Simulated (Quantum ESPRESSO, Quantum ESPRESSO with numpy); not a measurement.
# Calculated records

```
What limits the mobility in CaF2 (Fluorite)
1.0
     0.00000    2.73100    2.73100
     2.73100    0.00000    2.73100
     2.73100    2.73100    0.00000
Ca F
1 2
Direct
  0.00000 0.00000 0.00000
  0.25000 0.25000 0.25000
  0.75000 0.75000 0.75000
# method: DFT LDA, scalar-relativistic, plane waves, PseudoDojo norm-conserving pseudopotentials
# program: Quantum ESPRESSO 7.5 and Quantum ESPRESSO with numpy post-processing
# settings of one run: cutoff 84 Ry, 8×8×8 k-mesh, fixed occupations, acoustic sum rule “simple”, q direction (1, 0, 0)
# notes: The continuum model cannot tell whether a carrier traps itself on a few atoms, as holes do in many halides and oxides. These are closed-form models on parabolic, isotropic bands, good for trends. They leave out intervalley, optical deformation and piezoelectric scattering, so where polar coupling is weak the mobilities can be several times too high, for holes up to ten times. Semilocal functionals usually give gaps that are too small, and light masses that are too light along with them.
# electron polaron: α = 3.76, binding 222 meV, Hellwarth mobility (polar modes) 8.29 cm²/Vs at 300 K
# hole polaron: α = 9.46, binding 691 meV, Hellwarth mobility (polar modes) 0.321 cm²/Vs at 300 K
# electron hydrogenic level: 85.9 meV, effective-mass donor or acceptor, conductivity mass and static constant
# electron bohr radius: 9.02 Å
```

Measured cost of this study's runs, whether or not they are used above (CaF2, 3 atoms), on shared hosts:

| program | run | level | k-mesh | cutoff | dense mesh | hardware | runs | wall time |
| --- | --- | --- | --- | --- | --- | --- | --- | --- |
| Quantum ESPRESSO's pw.x | SCF | LDA | 6×6×6 to 8×8×8 | 45 Ry to 84 Ry | – | 8 MPI ranks of Intel Xeon 6975P-C (Granite Rapids) | 9 | 2.3 to 4.3 s each |
| Quantum ESPRESSO's pw.x | states at fixed density | LDA | 16×16×16 to 18×18×18 | 45 Ry to 84 Ry | 16×16×16 to 18×18×18 | 8 MPI ranks of Intel Xeon 6975P-C (Granite Rapids) | 4 | 3.2 to 11 s each |
| Quantum ESPRESSO's pw.x | bands at fixed density | LDA | – | 45 Ry to 84 Ry | – | 8 MPI ranks of Intel Xeon 6975P-C (Granite Rapids) | 12 | 1.3 to 9.7 s each |
| Quantum ESPRESSO's pw.x | relaxation of atoms | LDA | 6×6×6 | 84 Ry | – | 8 MPI ranks of Intel Xeon 6975P-C (Granite Rapids) | 2 | 12 s each |
| Quantum ESPRESSO's ph.x | phonons by linear response | LDA | 8×8×8 | 84 Ry | – | 8 MPI ranks of Intel Xeon 6975P-C (Granite Rapids) | 1 | 65 s |
| Quantum ESPRESSO's dynmat.x | zone-centre modes, IR and Raman | LDA | 8×8×8 | 84 Ry | – | 1 thread of Intel Xeon 6975P-C (Granite Rapids) | 2 | 0.63 to 0.64 s each |
| Quantum ESPRESSO's pw.x | SCF | PBE | 6×6×6 to 8×8×8 | 60 Ry to 84 Ry | – | 8 MPI ranks of Intel Xeon 6975P-C (Granite Rapids) | 6 | 2.6 to 4.3 s each |
| Quantum ESPRESSO's pw.x | states at fixed density | PBE | 16×16×16 | 60 Ry to 84 Ry | 16×16×16 | 8 MPI ranks of Intel Xeon 6975P-C (Granite Rapids) | 2 | 4.3 to 8.7 s each |
| Quantum ESPRESSO's pw.x | bands at fixed density | PBE | – | 60 Ry to 84 Ry | – | 8 MPI ranks of Intel Xeon 6975P-C (Granite Rapids) | 8 | 1.3 to 9.4 s each |
| Quantum ESPRESSO's pw.x | relaxation of atoms | PBE | 6×6×6 | 84 Ry | – | 8 MPI ranks of Intel Xeon 6975P-C (Granite Rapids) | 2 | 12 s each |
| Quantum ESPRESSO's pw.x | SCF | PBEsol | 6×6×6 to 8×8×8 | 84 Ry | – | 8 MPI ranks of Intel Xeon 6975P-C (Granite Rapids) | 5 | 2.6 to 4.1 s each |
| Quantum ESPRESSO's pw.x | states at fixed density | PBEsol | 16×16×16 | 84 Ry | 16×16×16 | 8 MPI ranks of Intel Xeon 6975P-C (Granite Rapids) | 1 | 8.8 s |
| Quantum ESPRESSO's pw.x | bands at fixed density | PBEsol | – | 84 Ry | – | 8 MPI ranks of Intel Xeon 6975P-C (Granite Rapids) | 7 | 1.3 to 9.4 s each |
| Quantum ESPRESSO's pw.x | relaxation of atoms | PBEsol | 6×6×6 | 84 Ry | – | 8 MPI ranks of Intel Xeon 6975P-C (Granite Rapids) | 2 | 13 s each |
| Quantum ESPRESSO's pw.x | SCF | PBE, spin-orbit | 8×8×8 | 84 Ry | – | 8 MPI ranks of Intel Xeon 6975P-C (Granite Rapids) | 1 | 13 s |
| Quantum ESPRESSO's pw.x | states at fixed density | PBE, spin-orbit | 14×14×14 | 84 Ry | 14×14×14 | 8 MPI ranks of Intel Xeon 6975P-C (Granite Rapids) | 1 | 26 s |
| Quantum ESPRESSO's pw.x | bands at fixed density | PBE, spin-orbit | – | 84 Ry | – | 8 MPI ranks of Intel Xeon 6975P-C (Granite Rapids) | 3 | 6.1 to 53 s each |
| Quantum ESPRESSO's pw.x | cell relaxation | LDA | 8×8×8 | 84 Ry | – | 8 MPI ranks of Intel Xeon 6975P-C (Granite Rapids) | 1 | 16 s |
| Quantum ESPRESSO's pw.x | SCF (altered settings) | LDA | 8×8×8 | 21 Ry | – | 8 MPI ranks of Intel Xeon 6975P-C (Granite Rapids) | 1 | 1.4 s |
| Quantum ESPRESSO's pw.x | states at fixed density (altered settings) | LDA | 16×16×16 | 21 Ry | 16×16×16 | 8 MPI ranks of Intel Xeon 6975P-C (Granite Rapids) | 1 | 2.1 s |
| Quantum ESPRESSO's pw.x | bands at fixed density (altered settings) | LDA | – | 21 Ry | – | 8 MPI ranks of Intel Xeon 6975P-C (Granite Rapids) | 2 | 1.3 to 2.1 s each |

Each time is that of one step. Some steps read the files of earlier runs, which need not all be listed here.

[Launcher and loader lines and one remark on files are left out of these logs.]

[Logs are printed without paths, hosts, clocks, repeated set-up lines and the standing remarks that a program may print on its own settings, such as how far it seeks lower states.]

[Hosts, paths, dates, database ids (printed as entryN), source tags and the programs' standing remarks are cut or masked in the printed files.]
